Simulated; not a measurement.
# O_i (8-fold void) (−2) in a 81-atom cell of Li2O (Fm-3m), part 2 of 2

How does the lattice of Li2O (Fm-3m) respond to O_i (8-fold void) at charge −2, and which states lie at the filling edge? The model is a cell of 81 host atoms with 1 O put in.

Plane-wave PAW DFT, PBEsol; relaxation and single points of a defect supercell at fixed charge in a uniform background.

So far: Starting point; Relaxing the atoms, PBEsol.

## (2) Relaxing the atoms, PBEsol (continued)

Level of this step: plane-wave PAW DFT, PBEsol; relaxation of all atoms of a defect supercell at fixed charge in a uniform background; PAW set soft_1.

Relaxation path:

| step | energy less that of the first step (eV) | largest force component (eV/Å) |
| --- | --- | --- |
| 1 | 0.0000 | 3.5930 |
| 2 | -2.1787 | 1.5776 |
| 3 | -2.5976 | 1.0456 |
| 4 | -2.9018 | 0.2736 |
| 5 | -2.7425 | 0.3303 |
| 6 | -2.9528 | 0.0631 |
| 7 | -2.9553 | 0.0232 |
| 8 | -2.9562 | 0.0118 |

Relaxation step 5 was tried and not accepted.

The atoms that moved most (Å, from the sites as typed, ahead of the random displacement, the mean shift of all atoms taken out):

| atom | dx | dy | dz | length |
| --- | --- | --- | --- | --- |
| O9 | 0.000 | -0.246 | 0.005 | 0.246 |
| O48 | -0.001 | 0.245 | -0.005 | 0.245 |
| O54 | -0.245 | 0.002 | 0.008 | 0.245 |
| O3 | 0.245 | -0.002 | -0.007 | 0.245 |
| Li26 | 0.028 | 0.020 | 0.083 | 0.090 |
| Li25 | -0.027 | -0.020 | -0.083 | 0.089 |
| Li8 | -0.018 | 0.021 | -0.082 | 0.086 |
| Li16 | 0.021 | -0.020 | 0.081 | 0.086 |

The largest force component ends at 0.0118 eV/Å, within the tolerance of 0.02 eV/Å. The energy fell by 2.96 eV, counted from the randomly displaced start.

Neighbours of O82 at the end:

```csv
atom,distance (Å)
Li26,1.907
Li25,1.908
Li16,1.913
Li8,1.913
Li53,1.921
Li79,1.921
Li20,1.928
Li22,1.928
```

## (3) Single point

Defect states can disperse in a cell of this size, so the energy is taken again at a 2×2×2 shifted mesh, on the relaxed structure. This run also reports how far each state near the gap is spread, and the spin density at the nuclei.

The sampling is now a 2×2×2 shifted mesh.

File qm2_M2.point/input.yaml:

```yaml
crystal:
  checkpoint: "../qm2_M2.relax.run"
  host: checkpoint
total_charge: -2
basis:
  ecutwfc: 420
  xc_grid: 2
hamiltonian:
  xc: pbesol
  pseudopotentials: { kind: paw, paw: { folder: soft_1 }, xc_functional: pbe }
kpoints:
  mp_grid: { grid: [2, 2, 2], shift: [0.5, 0.5, 0.5] }
magnetization:
  spin_polarized: true
  initial_magnetization: 2
  spin_locking: { lock_magnetization: hard }
scf:
  occupations: { method: fermi_dirac, width: 0.01 }
  max_iter: 60
output:
  forces: true
  eigenvalues: true
  charged_corrections:
    epsilon: 2.94
    static_epsilon: 7.44
    defect_position: [0.166667, 0.833333, 0.833333]
  eigenstates: { localisation: true }
  populations: true
  efg: {}
checkpoint:
  read: "../qm2_M2.relax.run"
  write: "../qm2_M2.point.run"
  compress: false
  write_wavefunctions: false
  write_every: 100000
```

On the command line:

```sh
$ dft run input.yaml --threads 4 --pin off --max-ram 7536MiB --backend cpu --events-out ev --progress --plain --runs-dir out
```

Numbers of over 12 decimals in the logs are rounded to 6 here.

What it wrote:

```text
[...]
crystal.checkpoint: the structure is that of <dir>, a `relax` run, at its step 8: its result, under pbesol at a charge of -2 e; 82 atoms read, 0 with a starting moment; crystal.structure_sha256 for this input is
[...]
Crystal: 82 atoms, lattice volume = 647.690 Å³
Basis set: ecut = 420 eV, 12627 PW (Γ), exchange–correlation on 144×144×144 points (8 copies of the dense FFT grid, shifted against one another)
Bands: 249, of which v1, the nominal top of the filled ones, is band 166 counted from 1 (165 counted from 0)
Symmetry: 1 space group operations
[...]
k-points: 4 of 8 (time reversal used)
[...]
Stability of the state it starts from, as read at its close in the collinear treatment: not read negative (Ritz values of 1 − χ₀K, real part plus size of imaginary part, from 1.0 to 1.1, by its mixing steps under no symmetry); [...]
Starting moments: Σ|m| = 2 μB on 82 of 82 sites; this step starts from the density that it was given
[...]
iter 1 solved again at ethr=6.48e-6 eV; its pass at ethr=3.10e-3 eV (dr2=2.15e-2 eV) is discarded
[...]
SCF iter   9: F=-26730.555444 eV  HF=-26730.555444 eV  |F-HF|=1.20e-8  |Δ(HF+E_count)|=   1.86e-8  Δρ=1.10e-6 (↑7.79e-7 ↓1.10e-6)  dr2=1.77e-8  dr2_m=1.14e-9  M=2.000 μB ∫|m|=2.141 μB  ethr=1.27e-11  ⟨swp⟩=3.5  Hψ=4628  notcnv=0
SCF 1 converged in 9 iterations: F = -26730.555444 eV  dr2 = 1.77e-8
[...]
SCF converged after 9 iterations
[...]
Magnetization: 2.0000 μB (167.0000 up, 165.0000 down)
Absolute magnetization: 2.1465 μB (∫|ρ↑−ρ↓|, with the PAW one-centre terms)
[...]
Per-site moments (μB) at R_I (Å): [(0.00441692, 0.817131), (0.00276833, 0.771778), (8.432732047517969e-5, 0.769506), [... 79 left out ...]
Free energy (F): -26730.555444 eV
[...]
Internal energy: -26730.555431 eV  (E = F + TS)
E sigma→0 (E₀):  -26730.555438 eV
Entropy (-TS):   -0.000012 eV (-0.000 meV/atom)
Fermi energy:    6.394111 (↑ 8.416681, ↓ 4.247724) eV
[...]
--- Forces (eV/Å), atoms counted from 1 ---
  atom   1  Li     0.01355048    -0.00087445     0.00268626
  atom   2  Li    -0.01814777     0.00315463    -0.00652992
  [... 5 atoms left out ...]
  atom   8  Li     0.01061073    -0.03736958     0.01823160
  [... 7 atoms left out ...]
  atom  16  Li    -0.01633022     0.03201961    -0.01770895
  [... 3 atoms left out ...]
  atom  20  Li    -0.00042313    -0.00094920    -0.01179076
  [... 1 atom left out ...]
  atom  22  Li     0.00199758     0.00090364     0.01257591
  [... 2 atoms left out ...]
  atom  25  Li     0.04417801     0.03798377     0.02944053
  atom  26  Li    -0.04684470    -0.03650069    -0.02895082
  [... 9 atoms left out ...]
  atom  36  O      0.02283212     0.01783060     0.00479387
  [... 16 atoms left out ...]
  atom  53  Li    -0.02756631     0.00900070     0.00551414
  [... 25 atoms left out ...]
  atom  79  Li     0.02564732    -0.01169590    -0.00300936
  [... 2 atoms left out ...]
  atom  82  O      0.00138105    -0.00063546     0.00044001
  max |Σ_I F_I| component: 4.44e-5 eV/Å
--- PAW observables at the nuclei: V_zz in 10²¹ V/m², potentials from the cell's mean, atoms counted from 1 ---
  [... 14 lines on atoms farther from the defect left out ...]
  atom   8  Li V_zz =    -0.189322   η = 0.5535   by run symmetry: allowed
            electrostatic potential = -166.815228 V   contact ρ = 93.196443 e/Å³   contact ρ_s (e/Å³): all electrons -0.001777, valence -0.001391
  [... 14 lines on atoms farther from the defect left out ...]
  atom  16  Li V_zz =    -0.189262   η = 0.5502   by run symmetry: allowed
[...]
atom  20  Li V_zz =    -0.185743   η = 0.5639   by run symmetry: allowed
[...]
atom  22  Li V_zz =    -0.184707   η = 0.5669   by run symmetry: allowed
[...]
atom  25  Li V_zz =    -0.194294   η = 0.5280   by run symmetry: allowed
[...]
atom  26  Li V_zz =    -0.193847   η = 0.5304   by run symmetry: allowed
[...]
atom  36  O  V_zz =    +3.479702   η = 0.0089   by run symmetry: allowed
[...]
atom  53  Li V_zz =    -0.187799   η = 0.5223   by run symmetry: allowed
[...]
atom  79  Li V_zz =    -0.188612   η = 0.5126   by run symmetry: allowed
[...]
atom  82  O  V_zz =   +17.285133   η = 0.0007   by run symmetry: allowed
[...]
--- Charged-cell corrections in eV (Makov–Payne, q = -2.000 e, ε = 2.940 of the electrons, 7.440 with the ions) ---
[...]
E_corr1          = +3.270030  (monopole, q²α_M/2εL)
  F Makov-Payne    = n/a  (the rows are of the electrons' constant alone; dft place-levels tells what screens the charge)
[...]
--- Band table (eV; the first three rows and the last of 8) ---
[...]
[... further k-points left out ...]
--- Löwdin populations: 82 sites ---
  site symbol       q [e]    m [muB]
     0     Li      2.2919     0.0091
     1     Li      2.2891     0.0067
  [... 5 atoms left out ...]
     7     Li      2.2842     0.0030
  [... 7 atoms left out ...]
    15     Li      2.2843     0.0030
  [... 3 atoms left out ...]
    19     Li      2.2838     0.0026
  [... 1 atom left out ...]
    21     Li      2.2837     0.0025
  [... 2 atoms left out ...]
    24     Li      2.2840     0.0025
    25     Li      2.2840     0.0025
  [... 9 atoms left out ...]
    35      O      7.1736     0.2076
  [... 16 atoms left out ...]
    52     Li      2.2842     0.0030
  [... 25 atoms left out ...]
    78     Li      2.2842     0.0030
  [... 2 atoms left out ...]
    81      O      7.0304     0.5728
  spilling = 0.015315 (of n_electrons = 332.000000)
```

The job ended after 2.1 min (4 threads of Arm Neoverse V2, shared host; peak memory 3.5 GiB; 7.5 min of CPU time).

Under PBEsol at a 2×2×2 shifted mesh the largest force component on this structure is 0.08 eV/Å.

From eigenstates.tsv, first k-point; energies on the run's zero. The participation number counts the atoms that a state is spread over, of 82; bands count from 0.

```
spin  band  energy (eV)  occupation  participation  largest share on  share
down   159        2.836        1.00           24.1                O9   0.08
down   160        2.846        1.00           16.5               O54   0.10
down   161        2.988        1.00           31.3                O9   0.05
down   162        2.998        1.00           29.3                O9   0.06
down   163        3.969        1.00            5.1               O82   0.39
down   164        4.016        1.00            5.3               O82   0.38
down   165        4.454        0.00            3.5               O82   0.47
down   166        8.550        0.00           72.3              Li67   0.02
down   167        8.673        0.00           75.9              Li34   0.02
down   168        8.698        0.00           76.3              Li14   0.02
down   169        8.802        0.00           73.5              Li67   0.02
  up   161        2.972        1.00           31.5                O9   0.06
  up   162        2.978        1.00           29.2               O54   0.06
  up   163        3.311        1.00            4.5               O82   0.35
  up   164        3.775        1.00            5.9               O82   0.34
  up   165        3.825        1.00            6.2               O82   0.33
  up   166        8.334        1.00           70.9              Li67   0.02
  up   167        8.499        0.00           75.1              Li71   0.02
  up   168        8.532        0.00           75.3              Li23   0.02
  up   169        8.601        0.00           72.5              Li67   0.02
  up   170        9.034        0.00           77.7              Li23   0.02
  up   171        9.062        0.00           77.3              Li80   0.02
```

Under PBEsol at the first k-point of a 2×2×2 shifted mesh, the highest filled state is spin up, spread over 71 of 82 atoms, and the lowest empty one, 3.88 eV below it, is spin down, spread over 3 of 82 atoms.

Valence electrons by atom (Löwdin), nearest atoms first, with the excess over far atoms of the same element, which can also hold differences between inequivalent host sites (the log counts sites from 0):

```csv
atom,distance from the centre (Å),electrons,excess
O82,0.01,7.030,-0.247
Li25,1.91,2.284,-0.006
Li26,1.91,2.284,-0.006
Li16,1.91,2.284,-0.006
Li8,1.91,2.284,-0.006
Li53,1.92,2.284,-0.006
Li22,1.92,2.284,-0.007
Li79,1.93,2.284,-0.006
```

The largest moments in the atoms' spheres: O82 0.48, O36 0.18, O21 0.18, Li67 0.01, Li29 0.01, Li77 0.00 μB.

Contact couplings A = (2/3) μ0 ge μB gN μN ρs / (2S h), for each element's most abundant magnetic isotope:

| atom | isotope | distance from the centre (Å) | contact spin density (e/Å³) | A (MHz) |
| --- | --- | --- | --- | --- |
| O21 | 17O | 2.37 | 0.660 | -29.6 |
| O36 | 17O | 2.37 | 0.658 | -29.5 |
| O27 | 17O | 3.96 | 0.317 | -14.2 |
| O30 | 17O | 3.96 | 0.317 | -14.2 |
| O39 | 17O | 3.96 | 0.297 | -13.3 |
| O57 | 17O | 3.96 | 0.296 | -13.3 |
| O81 | 17O | 3.95 | 0.293 | -13.1 |
| O18 | 17O | 3.96 | 0.293 | -13.1 |
| O24 | 17O | 3.96 | 0.287 | -12.9 |
| O33 | 17O | 3.95 | 0.278 | -12.5 |

From the caveats of place-levels on the PBEsol run of this state at a 2×2×2 shifted mesh, each cut to its opening words:

- charge −2 (2 μB): it parts from the run at its places by a charge that spreads by about 1.8 Å along one vector (1.4 Å or more is wide), by the spins about the atoms, where the [...]
- charge −2 (2 μB): its displacements don't fall off away from the defect: farther atoms stand 0.011 Å off the host's places
- charge −2 (2 μB): its moments are held at its close (magnetization.spin_locking), by a field of 1.940 eV a Bohr magneton, and its energy and levels are of the state that this [...]

## (4) Outcome

| Property | Result |
| --- | --- |
| charge | −2 |
| total moment | 2.00 μB, locked in the input |
| energy over the lowest state of this charge, uncorrected | 3.71 eV |
| energy gained in the first finished relaxation of this state as set up | 2.96 eV, from the start as set up |
| largest displacement from the places given at the start | 0.25 Å |
| neighbours of O82 | Li 1.91, Li 1.91, Li 1.91, Li 1.91, Li 1.92, Li 1.92, Li 1.93, Li 1.93 Å |
| highest filled state at the first k-point | spin up, spread over 71 of 82 atoms |
| lowest empty state at the first k-point | 3.88 eV below it, spin down, spread over 3 of 82 atoms |

At charge −2 the cell relaxes by 2.96 eV from its start (a figure that depends in part on that start) in its first finished relaxation; after the last one (PBEsol) atoms stand up to 0.25 Å from the places given at the start; at the first k-point the highest filled state is spread over 71 of 82 atoms and the lowest empty one lies 3.88 eV below it. place-levels (PBEsol) holds charge −2 at 0 μB (lowest) and 2 μB (3.53 eV over the lowest), and puts (−1/−2) at 2.51 eV above the valence top, with a gap of 4.88 eV. Another run of this charge, with another spin or start, lies 3.71 eV lower under PBEsol at a 2×2×2 shifted mesh, so this is not the ground state. The energy fell by 2.956 eV from the randomly displaced start; against the sites as typed, O9 ends farthest off, by 0.25 Å, once the mean shift is taken out. Limits: PBEsol makes the gap too small and tends to spread out bound carriers.

[Logs are printed without paths, hosts, clocks, repeated set-up lines and the standing remarks that a program may print on its own settings, such as how far it seeks lower states.]

[Hosts, paths, dates, database ids (printed as entryN), source tags and the programs' standing remarks are cut or masked in the printed files.]

[A defect's name tells the site on which it was built; relaxed atoms can leave that site.]

[For some hosts the program warned that the k-mesh of the response run may be too coarse for force constants and the static dielectric constant; such warnings are not shown here.]
